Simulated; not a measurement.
## MgB2C2 (Pnnm): the host for defect calculations

Aim: the runs on the perfect crystal MgB2C2 (Pnnm) that a defect calculation needs first.

Program: an electronic-structure code. Level of theory: plane-wave PAW DFT, PBEsol; relaxation of the defect-free supercell from random displacements, a test of the host's stability. Results are calculated unless marked as measured.

### 1. Set-up

The cell holds 60 atoms: 12 Mg, 24 B and 24 C. Its edges and angles: a = 8.529 Å, b = 8.529 Å, c = 8.298 Å, α = 90.0°, β = 90.0°, γ = 65.6°.

### 2. Defect free supercell relaxed from displaced atoms

The input displaces the atoms at random before the relaxation, so that it can leave a symmetric saddle if there is one.

Contents of pristine.rattled/input.yaml:

```yaml
crystal:
  lattice:
    - [4.6170489578, 7.171011202, 0.0]
    - [-4.6170489578, 7.171011202, 0.0]
    - [0.0, 0.0, 8.2976884744]
  atoms:
    - { symbol: Mg, position: [0.0, 0.5, 0.1666666667] }
    - { symbol: Mg, position: [0.5, 0.0, 0.1666666667] }
    - { symbol: Mg, position: [0.0, 0.0, 0.0] }
    - { symbol: Mg, position: [0.5, 0.5, 0.0] }
    - { symbol: B, position: [0.3068649093, 0.422741446, 0.1666666667] }
    - { symbol: B, position: [0.8068649093, 0.922741446, 0.1666666667] }
    - { symbol: B, position: [0.1931350907, 0.077258554, 0.1666666667] }
    - { symbol: B, position: [0.6931350907, 0.577258554, 0.1666666667] }
    - { symbol: B, position: [0.422741446, 0.8068649093, 0.0] }
    - { symbol: B, position: [0.922741446, 0.3068649093, 0.0] }
    - { symbol: B, position: [0.077258554, 0.6931350907, 0.0] }
    - { symbol: B, position: [0.577258554, 0.1931350907, 0.0] }
    - { symbol: C, position: [0.0025736393, 0.2182465774, 0.1666666667] }
    - { symbol: C, position: [0.5025736393, 0.7182465774, 0.1666666667] }
    - { symbol: C, position: [0.4974263607, 0.2817534226, 0.1666666667] }
    - { symbol: C, position: [0.9974263607, 0.7817534226, 0.1666666667] }
    - { symbol: C, position: [0.2182465774, 0.5025736393, 0.0] }
    - { symbol: C, position: [0.7182465774, 0.0025736393, 0.0] }
    - { symbol: C, position: [0.2817534226, 0.9974263607, 0.0] }
    - { symbol: C, position: [0.7817534226, 0.4974263607, 0.0] }
    - { symbol: Mg, position: [0.0, 0.5, 0.5] }
    - { symbol: Mg, position: [0.5, 0.0, 0.5] }
    - { symbol: Mg, position: [0.0, 0.0, 0.3333333333] }
    - { symbol: Mg, position: [0.5, 0.5, 0.3333333333] }
    - { symbol: B, position: [0.3068649093, 0.422741446, 0.5] }
    - { symbol: B, position: [0.8068649093, 0.922741446, 0.5] }
    - { symbol: B, position: [0.1931350907, 0.077258554, 0.5] }
    - { symbol: B, position: [0.6931350907, 0.577258554, 0.5] }
    - { symbol: B, position: [0.422741446, 0.8068649093, 0.3333333333] }
    - { symbol: B, position: [0.922741446, 0.3068649093, 0.3333333333] }
    - { symbol: B, position: [0.077258554, 0.6931350907, 0.3333333333] }
    - { symbol: B, position: [0.577258554, 0.1931350907, 0.3333333333] }
    - { symbol: C, position: [0.0025736393, 0.2182465774, 0.5] }
    - { symbol: C, position: [0.5025736393, 0.7182465774, 0.5] }
    - { symbol: C, position: [0.4974263607, 0.2817534226, 0.5] }
    - { symbol: C, position: [0.9974263607, 0.7817534226, 0.5] }
    - { symbol: C, position: [0.2182465774, 0.5025736393, 0.3333333333] }
    - { symbol: C, position: [0.7182465774, 0.0025736393, 0.3333333333] }
    - { symbol: C, position: [0.2817534226, 0.9974263607, 0.3333333333] }
    - { symbol: C, position: [0.7817534226, 0.4974263607, 0.3333333333] }
    - { symbol: Mg, position: [0.0, 0.5, 0.8333333333] }
    - { symbol: Mg, position: [0.5, 0.0, 0.8333333333] }
    - { symbol: Mg, position: [0.0, 0.0, 0.6666666667] }
    - { symbol: Mg, position: [0.5, 0.5, 0.6666666667] }
    - { symbol: B, position: [0.3068649093, 0.422741446, 0.8333333333] }
    - { symbol: B, position: [0.8068649093, 0.922741446, 0.8333333333] }
    - { symbol: B, position: [0.1931350907, 0.077258554, 0.8333333333] }
    - { symbol: B, position: [0.6931350907, 0.577258554, 0.8333333333] }
    - { symbol: B, position: [0.422741446, 0.8068649093, 0.6666666667] }
    - { symbol: B, position: [0.922741446, 0.3068649093, 0.6666666667] }
    - { symbol: B, position: [0.077258554, 0.6931350907, 0.6666666667] }
    - { symbol: B, position: [0.577258554, 0.1931350907, 0.6666666667] }
    - { symbol: C, position: [0.0025736393, 0.2182465774, 0.8333333333] }
    - { symbol: C, position: [0.5025736393, 0.7182465774, 0.8333333333] }
    - { symbol: C, position: [0.4974263607, 0.2817534226, 0.8333333333] }
    - { symbol: C, position: [0.9974263607, 0.7817534226, 0.8333333333] }
    - { symbol: C, position: [0.2182465774, 0.5025736393, 0.6666666667] }
    - { symbol: C, position: [0.7182465774, 0.0025736393, 0.6666666667] }
    - { symbol: C, position: [0.2817534226, 0.9974263607, 0.6666666667] }
    - { symbol: C, position: [0.7817534226, 0.4974263607, 0.6666666667] }
basis:
  ecutwfc: 420
  xc_grid: 2
hamiltonian:
  xc: pbesol
kpoints:
  mp_grid: { grid: [1, 1, 1] }
scf:
  occupations: { method: fermi_dirac, width: 0.01 }
  max_iter: 100
  lower_state_search: "off"
output:
  forces: true
relax:
  f_tol: 0.015
  max_steps: 120
  random_displacement: { amplitude: 0.06, seed: 8869 }
checkpoint:
  write: "../pristine.rattled.run"
  compress: false
  write_wavefunctions: false
  write_every: 100000
```

Run with:

```bash
dft run input.yaml --threads 8 --pin off --max-ram 15073MiB --backend cpu --events-out ev --progress --plain --runs-dir out
```

Numbers of over 12 decimals in the logs are rounded to 6 here.

The program printed:

```text
[... repeated set-up lines and file paths are left out, and long positions are rounded to six places ...]
Engine: dft, aarch64-unknown-linux-gnu
Pseudopotentials: kind: paw
Pseudopotential: Mg, paw, valence charge 10, recommended cutoff 420 eV (normal), Mg.paw
Pseudopotential: B, paw, valence charge 3, recommended cutoff 420 eV (normal), B.paw
Pseudopotential: C, paw, valence charge 4, recommended cutoff 420 eV (normal), C.paw
Functional definition: PBEsol
  exchange = pbesol_x
  correlation = pbesol_c
Crystal: 60 atoms, lattice volume = 549.455 Å³
Basis set: ecut = 420 eV, 10723 PW (Γ), exchange–correlation on 120×120×120 points (8 copies of the dense FFT grid, shifted against one another)
Bands: 204, of which v1, the nominal top of the filled ones, is band 144 counted from 1 (143 counted from 0)
Symmetry: 1 space group operations
k-points: 1
Non-local potential: Mg, projectors of the file, l = 0: 3, l = 1: 2, l = 2: 1
Non-local potential: B, projectors of the file, l = 0: 2, l = 1: 2, l = 2: 1
Non-local potential: C, projectors of the file, l = 0: 2, l = 1: 2, l = 2: 1
PAW form: soft (Blöchl's): semilocal exchange-correlation on the pseudo side does not see the compensation charge
PAW frozen core: Mg, regenerated for the run's functional, and the local potential with it (the file was generated under x = pbe(κ = 0.804, μ = 0.219515), c = pbe(β = 0.066725))
PAW frozen core: B, regenerated for the run's functional, and the local potential with it (the file was generated under x = pbe(κ = 0.804, μ = 0.219515), c = pbe(β = 0.066725))
PAW frozen core: C, regenerated for the run's functional, and the local potential with it (the file was generated under x = pbe(κ = 0.804, μ = 0.219515), c = pbe(β = 0.066725))
PAW one-centre angular grid: Mg, 110 points (default); XC on 64 Gauss nodes
PAW one-centre angular grid: B, 110 points (default); XC on 64 Gauss nodes
PAW one-centre angular grid: C, 110 points (default); XC on 64 Gauss nodes
Initial density: superposition of atomic densities (neutral atoms: chi_scale 0, normalization atom), corrected by the library's trained network
Initial wavefunctions: pseudopotential atomic-orbital guess
Functional: x = pbesol(κ = 0.804, μ = 0.123457), c = pbesol(β = 0.046)
SCF iter   1: F=—  HF=-32535.743084 eV  |F-HF|=—  |Δ(HF+E_count)|=         —  Δρ=8.80e-3  dr2=2.96e-1  ethr=1.77e-3  ⟨swp⟩=7.0  Hψ=999  notcnv=0  defer=9
preconditioner: auto → Resta (q_TF=auto, 2.450 Å⁻¹)  ε∞=4.3  [insulator: Δε(μ)=1.296 eV  Ē_g=12.106 eV  σ=0.010 eV  W_gap=1.00  n_scr=148 (ndim 8)  ℏωp=22.0 eV  f_vac=0.005  D(μ)=0.00/eV (n_scr^D=0)  ε∞_Penn≈4.3]
SCF iter   2: F=—  HF=-32535.699612 eV  |F-HF|=—  |Δ(HF+E_count)|=   4.35e-2  Δρ=4.85e-3  dr2=9.58e-2  ethr=1.03e-4  ⟨swp⟩=2.0  Hψ=241  notcnv=0  defer=52
SCF iter   3: F=—  HF=-32535.681311 eV  |F-HF|=—  |Δ(HF+E_count)|=   1.83e-2  Δρ=5.70e-4  dr2=2.04e-3  ethr=3.33e-5  ⟨swp⟩=2.0  Hψ=228  notcnv=0  defer=54
SCF iter   4: F=—  HF=-32535.681330 eV  |F-HF|=—  |Δ(HF+E_count)|=   1.86e-5  Δρ=2.10e-4  dr2=1.91e-4  ethr=7.07e-7  ⟨swp⟩=2.0  Hψ=245  notcnv=0  defer=54
SCF iter   5: F=—  HF=-32535.681363 eV  |F-HF|=—  |Δ(HF+E_count)|=   3.31e-5  Δρ=5.31e-5  dr2=1.68e-5  ethr=6.62e-8  ⟨swp⟩=2.0  Hψ=240  notcnv=0  defer=54
SCF iter   6: F=-32535.681365 eV  HF=-32535.681365 eV  |F-HF|=3.51e-7  |Δ(HF+E_count)|=   1.88e-6  Δρ=1.20e-5  dr2=1.01e-6  ethr=1.95e-9  ⟨swp⟩=4.0  Hψ=592  notcnv=0
SCF 1 converged in 6 iterations: F = -32535.681365 eV  dr2 = 1.01e-6
  greatest PAW one-centre occupation: 1.000 electrons in one spin orbital (limit 2), on the Mg atom at site 3 (counted from 0), in its partial waves of l = 0
relax step   1: F+E_penalty+E_count = -32535.68136531 eV  Δ(F+E_penalty+E_count) = +0.000e0 eV  max|allowed force component| = 2.668e0 eV/Å  Δτ_max = 0.0000 Å  (6 SCF iters, dr2 threshold 5.63e-6 eV, accepted)
[... the SCF cycles and remarks between the steps are left out from here to the last step ...]
relax step   2: F+E_penalty+E_count = -32537.69326570 eV  Δ(F+E_penalty+E_count) = -2.012e0 eV  max|allowed force component| = 1.560e0 eV/Å  Δτ_max = 0.0975 Å  (5 SCF iters, dr2 threshold 1.00e-4 eV, accepted)
relax step   3: F+E_penalty+E_count = -32538.27271506 eV  Δ(F+E_penalty+E_count) = -5.794e-1 eV  max|allowed force component| = 5.074e-2 eV/Å  Δτ_max = 0.0714 Å  (5 SCF iters, dr2 threshold 1.00e-4 eV, accepted)
relax step   4: F+E_penalty+E_count = -32538.27271773 eV  Δ(F+E_penalty+E_count) = -2.671e-6 eV  max|allowed force component| = 5.076e-2 eV/Å  Δτ_max = 0.0000 Å  (4 SCF iters, accepted)
SCF iter   1: F=—  HF=-32538.281238 eV  |F-HF|=—  |Δ(HF+E_count)|=         —  Δρ=2.26e-3  dr2=1.59e-2  ethr=1.15e-4  ⟨swp⟩=3.0  Hψ=347  notcnv=0  defer=54
SCF iter   2: F=—  HF=-32538.277765 eV  |F-HF|=—  |Δ(HF+E_count)|=   3.47e-3  Δρ=1.19e-3  dr2=4.11e-3  ethr=5.50e-6  ⟨swp⟩=2.0  Hψ=236  notcnv=0  defer=54
SCF iter   3: F=—  HF=-32538.276682 eV  |F-HF|=—  |Δ(HF+E_count)|=   1.08e-3  Δρ=1.03e-4  dr2=4.51e-5  ethr=1.43e-6  ⟨swp⟩=2.0  Hψ=245  notcnv=0  defer=54
SCF iter   4: F=—  HF=-32538.276809 eV  |F-HF|=—  |Δ(HF+E_count)|=   1.28e-4  Δρ=3.18e-5  dr2=4.51e-6  ethr=1.57e-8  ⟨swp⟩=2.0  Hψ=246  notcnv=0  defer=54
SCF iter   5: F=—  HF=-32538.276810 eV  |F-HF|=—  |Δ(HF+E_count)|=   5.24e-7  Δρ=7.16e-6  dr2=3.06e-7  ethr=1.56e-9  ⟨swp⟩=2.0  Hψ=226  notcnv=0  defer=54
SCF iter   6: F=-32538.276810 eV  HF=-32538.276810 eV  |F-HF|=2.10e-9  |Δ(HF+E_count)|=   1.05e-7  Δρ=2.06e-6  dr2=3.50e-8  ethr=3.47e-11  ⟨swp⟩=4.0  Hψ=615  notcnv=0
SCF 5 converged in 6 iterations: F = -32538.276810 eV  dr2 = 3.50e-8
relax step   5: F+E_penalty+E_count = -32538.27681006 eV  Δ(F+E_penalty+E_count) = -4.092e-3 eV  max|allowed force component| = 1.259e-2 eV/Å  Δτ_max = 0.0145 Å  (6 SCF iters, accepted)
SCF converged after 6 iterations
Free energy (F): -32538.276810 eV
Harris-Foulkes:  -32538.276810 eV  (|F-HF|=2.10e-9)
Internal energy: -32538.276810 eV  (E = F + TS)
E sigma→0 (E₀):  -32538.276810 eV
Fermi energy:    8.868984 eV
--- Per-component energies (eV) ---
  E_band       = -3653.586766
  E_kinetic    = 4281.536697
  E_local      = -22694.594224  (includes V_loc(G=0)·N_el)
  E_nonlocal   = 2076.158280
  E_hartree    = 8013.380660
  E_xc         = -2278.758880
  E_vxc        = -2813.907188  (∫ρ·V_xc dr)
  E_paw        = -7464.996530  (= ΣΔE_a)
  E_vpaw       = -529.544250  (= ΣTr[D̂ρ^β])
  E_aug_tail   = 0.000100  (compensation charges beyond the density's cutoff)
  E_ewald      = -14472.568734
  E_core_change = 1.565822  (= ΣΔE_core)
  E_smearing   = -0.000000  (= −TS)
  E_closure    = 0.000000  (closes the sum)
  Σ components = -32538.276810   (vs F -32538.276810, Δ=0.00e0)
--- Forces (eV/Å), atoms counted from 1 ---
  atom   1  Mg     0.00081036     0.00297766    -0.00079479
  atom   2  Mg    -0.00125531    -0.00158271    -0.00186484
  atom   3  Mg    -0.00242084    -0.00162286     0.00145624
  atom   4  Mg    -0.00114693     0.00009339     0.00167901
  atom   5  B      0.00111540    -0.00179998     0.00273793
  atom   6  B     -0.00115824     0.00079380    -0.00256538
  atom   7  B     -0.00152336    -0.00572025     0.00541944
  atom   8  B      0.00313786    -0.00097358    -0.00136027
  atom   9  B      0.00454442    -0.00761957    -0.00102758
  atom  10  B      0.00027432     0.00861322     0.00025634
  atom  11  B     -0.00230277    -0.00218121     0.00113616
  atom  12  B     -0.00354866     0.00219565    -0.00057383
  atom  13  C      0.00121681     0.00571890    -0.00337340
  atom  14  C     -0.00186491     0.00819108     0.00276867
  atom  15  C      0.00149450    -0.00611446    -0.00072891
  atom  16  C     -0.00470084    -0.00337742     0.00164236
  atom  17  C      0.00364382     0.00187238    -0.00224061
  atom  18  C      0.00181871     0.00322881    -0.00370266
  atom  19  C      0.00227824     0.00199762     0.00017570
  atom  20  C      0.00339567    -0.00691236     0.00372129
  atom  21  Mg    -0.00078260    -0.00085698    -0.00088091
  atom  22  Mg    -0.00138956    -0.00108752    -0.00300842
  atom  23  Mg    -0.00184087     0.00090992     0.00021055
  atom  24  Mg     0.00247845    -0.00087512    -0.00186328
  atom  25  B     -0.00346483    -0.00460806    -0.00439776
  atom  26  B      0.00542448     0.00383850    -0.00154015
  atom  27  B      0.00826005     0.00140319    -0.00140015
  atom  28  B      0.00157841     0.00174500    -0.00582864
  atom  29  B     -0.00106972     0.00166952    -0.00602923
  atom  30  B     -0.00008561     0.00573519    -0.00718878
  atom  31  B      0.00432759    -0.00856264     0.00110975
  atom  32  B     -0.00116870    -0.00104529    -0.00600290
  atom  33  C     -0.00025223     0.00311361    -0.00399343
  atom  34  C     -0.00082326     0.00765377     0.00092685
  atom  35  C      0.00005581    -0.00199386     0.00172196
  atom  36  C     -0.00632079    -0.00549299    -0.00113299
  atom  37  C     -0.00137110     0.00639224    -0.00159805
  atom  38  C     -0.00427313     0.00487023     0.00655286
  atom  39  C     -0.00521243    -0.01258878    -0.00102409
  atom  40  C     -0.00089395    -0.00446436     0.00860719
  atom  41  Mg    -0.00085727     0.00143915    -0.00012515
  atom  42  Mg     0.00066915    -0.00250642    -0.00065979
  atom  43  Mg    -0.00158154     0.00010618     0.00401738
  atom  44  Mg     0.00076517    -0.00050518     0.00169914
  atom  45  B     -0.00116536     0.00509051     0.00206338
  atom  46  B     -0.00215759     0.00976525     0.00506540
  atom  47  B     -0.00009335    -0.00711318     0.00348406
  atom  48  B      0.00297505    -0.00134366     0.00215520
  atom  49  B      0.00537556     0.00426436    -0.00080511
  atom  50  B     -0.00129130     0.00607108     0.00485257
  atom  51  B     -0.00267720    -0.00348205     0.00380284
  atom  52  B     -0.00024804     0.00405785     0.00685178
  atom  53  C      0.00313324    -0.00230471    -0.00056280
  atom  54  C     -0.00079876     0.00611470    -0.00184242
  atom  55  C      0.00137146    -0.00853722    -0.00193997
  atom  56  C     -0.00048420    -0.00554458    -0.00350351
  atom  57  C     -0.00333056     0.00847183     0.00097053
  atom  58  C     -0.00162315     0.00518378     0.00045962
  atom  59  C      0.00194479    -0.00390972     0.00042851
  atom  60  C      0.00308734    -0.00885499    -0.00241348
  max |Σ_I F_I| component: 3.39e-6 eV/Å
--- Relaxed structure (5 steps of the walk, 5 accepted, 0 SCFs on fresh bases) ---
  F+E_penalty+E_count = -32538.27681006 eV   max|allowed force component| = 1.259e-2 eV/Å
  atoms:
    - { symbol: Mg, position: [-9.125104803592299e-5, 0.500289, 0.166847] }
    - { symbol: Mg, position: [0.500059, 0.000286, 0.166873] }
    - { symbol: Mg, position: [0.000119, 0.000239, 0.000101] }
    - { symbol: Mg, position: [0.499936, 0.500328, 0.000127] }
    - { symbol: B, position: [0.304258, 0.427387, 0.166809] }
    - { symbol: B, position: [0.804332, 0.927375, 0.166805] }
    - { symbol: B, position: [0.195709, 0.073366, 0.166812] }
    - { symbol: B, position: [0.695583, 0.573285, 0.166828] }
    - { symbol: B, position: [0.427003, 0.804708, 0.000180] }
    - { symbol: B, position: [0.926921, 0.304609, 0.000180] }
    - { symbol: B, position: [0.072937, 0.695993, 0.000130] }
    - { symbol: B, position: [0.572932, 0.196003, 0.000164] }
    - { symbol: C, position: [0.004125, 0.216313, 0.166861] }
    - { symbol: C, position: [0.504105, 0.716353, 0.166838] }
    - { symbol: C, position: [0.495769, 0.284334, 0.166829] }
    - { symbol: C, position: [0.995826, 0.784298, 0.166792] }
    - { symbol: C, position: [0.215956, 0.504521, 0.000151] }
    - { symbol: C, position: [0.715993, 0.004513, 0.000151] }
    - { symbol: C, position: [0.283930, 0.996179, 0.000148] }
    - { symbol: C, position: [0.783892, 0.496153, 0.000150] }
    - { symbol: Mg, position: [-7.987553108035339e-5, 0.500355, 0.500152] }
    - { symbol: Mg, position: [0.500037, 0.000235, 0.500202] }
    - { symbol: Mg, position: [8.516902740234376e-5, 0.000249, 0.333459] }
    - { symbol: Mg, position: [0.499826, 0.500402, 0.333502] }
    - { symbol: B, position: [0.304265, 0.427329, 0.500165] }
    - { symbol: B, position: [0.804277, 0.927371, 0.500134] }
    - { symbol: B, position: [0.195644, 0.073383, 0.500162] }
    - { symbol: B, position: [0.695576, 0.573255, 0.500182] }
    - { symbol: B, position: [0.426978, 0.804648, 0.333535] }
    - { symbol: B, position: [0.926921, 0.304594, 0.333542] }
    - { symbol: B, position: [0.072966, 0.696051, 0.333465] }
    - { symbol: B, position: [0.572930, 0.196015, 0.333502] }
    - { symbol: C, position: [0.004127, 0.216341, 0.500187] }
    - { symbol: C, position: [0.504050, 0.716295, 0.500191] }
    - { symbol: C, position: [0.495728, 0.284262, 0.500146] }
    - { symbol: C, position: [0.995834, 0.784311, 0.500145] }
    - { symbol: C, position: [0.215967, 0.504515, 0.333493] }
    - { symbol: C, position: [0.716039, 0.004519, 0.333454] }
    - { symbol: C, position: [0.284058, 0.996235, 0.333506] }
    - { symbol: C, position: [0.783872, 0.496091, 0.333480] }
    - { symbol: Mg, position: [-6.425846291197024e-5, 0.500274, 0.833502] }
    - { symbol: Mg, position: [0.499951, 0.000380, 0.833515] }
    - { symbol: Mg, position: [3.19864632389071e-5, 0.000267, 0.666774] }
    - { symbol: Mg, position: [0.499912, 0.500316, 0.666823] }
    - { symbol: B, position: [0.304230, 0.427295, 0.833482] }
    - { symbol: B, position: [0.804250, 0.927291, 0.833454] }
    - { symbol: B, position: [0.195669, 0.073376, 0.833469] }
    - { symbol: B, position: [0.695602, 0.573327, 0.833483] }
    - { symbol: B, position: [0.426897, 0.804655, 0.666856] }
    - { symbol: B, position: [0.926951, 0.304633, 0.666824] }
    - { symbol: B, position: [0.072960, 0.695974, 0.666798] }
    - { symbol: B, position: [0.572873, 0.195972, 0.666786] }
    - { symbol: C, position: [0.004165, 0.216408, 0.833498] }
    - { symbol: C, position: [0.504099, 0.716366, 0.833513] }
    - { symbol: C, position: [0.495758, 0.284302, 0.833482] }
    - { symbol: C, position: [0.995776, 0.784288, 0.833469] }
    - { symbol: C, position: [0.215936, 0.504427, 0.666815] }
    - { symbol: C, position: [0.715954, 0.004465, 0.666798] }
    - { symbol: C, position: [0.283930, 0.996188, 0.666819] }
    - { symbol: C, position: [0.783909, 0.496167, 0.666831] }
```

Run time: 12 s. Hardware: 8 threads of Arm Neoverse N1, shared host; peak memory 0.7 GiB; 68 s of CPU time.

The steps of the relaxation:

| step | energy less that of the first step (eV) | largest force component (eV/Å) |
| --- | --- | --- |
| 1 | 0.0000 | 2.6679 |
| 2 | -2.0119 | 1.5601 |
| 3 | -2.5913 | 0.0507 |
| 4 | -2.5914 | 0.0508 |
| 5 | -2.5954 | 0.0126 |

The atoms that moved most (Å, from the sites as typed, ahead of the random displacement, the mean shift of all atoms taken out):

| atom | dx | dy | dz | length |
| --- | --- | --- | --- | --- |
| B52 | -0.032 | -0.013 | 0.000 | 0.034 |
| B5 | -0.032 | 0.013 | 0.000 | 0.034 |
| B28 | 0.031 | -0.013 | 0.000 | 0.034 |
| B26 | -0.032 | 0.013 | 0.000 | 0.034 |
| B6 | -0.031 | 0.013 | 0.000 | 0.034 |
| B9 | 0.031 | 0.013 | 0.000 | 0.034 |
| B32 | -0.032 | -0.012 | 0.000 | 0.034 |
| B8 | 0.031 | -0.013 | 0.000 | 0.034 |

The relaxation ends 43 meV an atom lower than the displaced start, with a largest force component of 0.013 eV/Å.

### 3. Results

```yaml
symmetric_supercell_less_the_displaced_and_relaxed_one: 0.000 eV
```

**Reading.** The energy fell by 2.595 eV from the randomly displaced start; against the sites as typed, B52 ends farthest off, by 0.03 Å, once the mean shift is taken out. The displaced cell ends within 0.01 eV of the symmetric one, so no lower structure shows in this supercell. All at zero temperature.

[Logs are printed without paths, hosts, clocks, repeated set-up lines and the standing remarks that a program may print on its own settings, such as how far it seeks lower states.]

[Hosts, paths, dates, database ids (printed as entryN), source tags and the programs' standing remarks are cut or masked in the printed files.]

[Runs of the host that timed out are not shown.]

[For some hosts the program warned that the k-mesh of the response run may be too coarse for force constants and the static dielectric constant; such warnings are not always shown.]
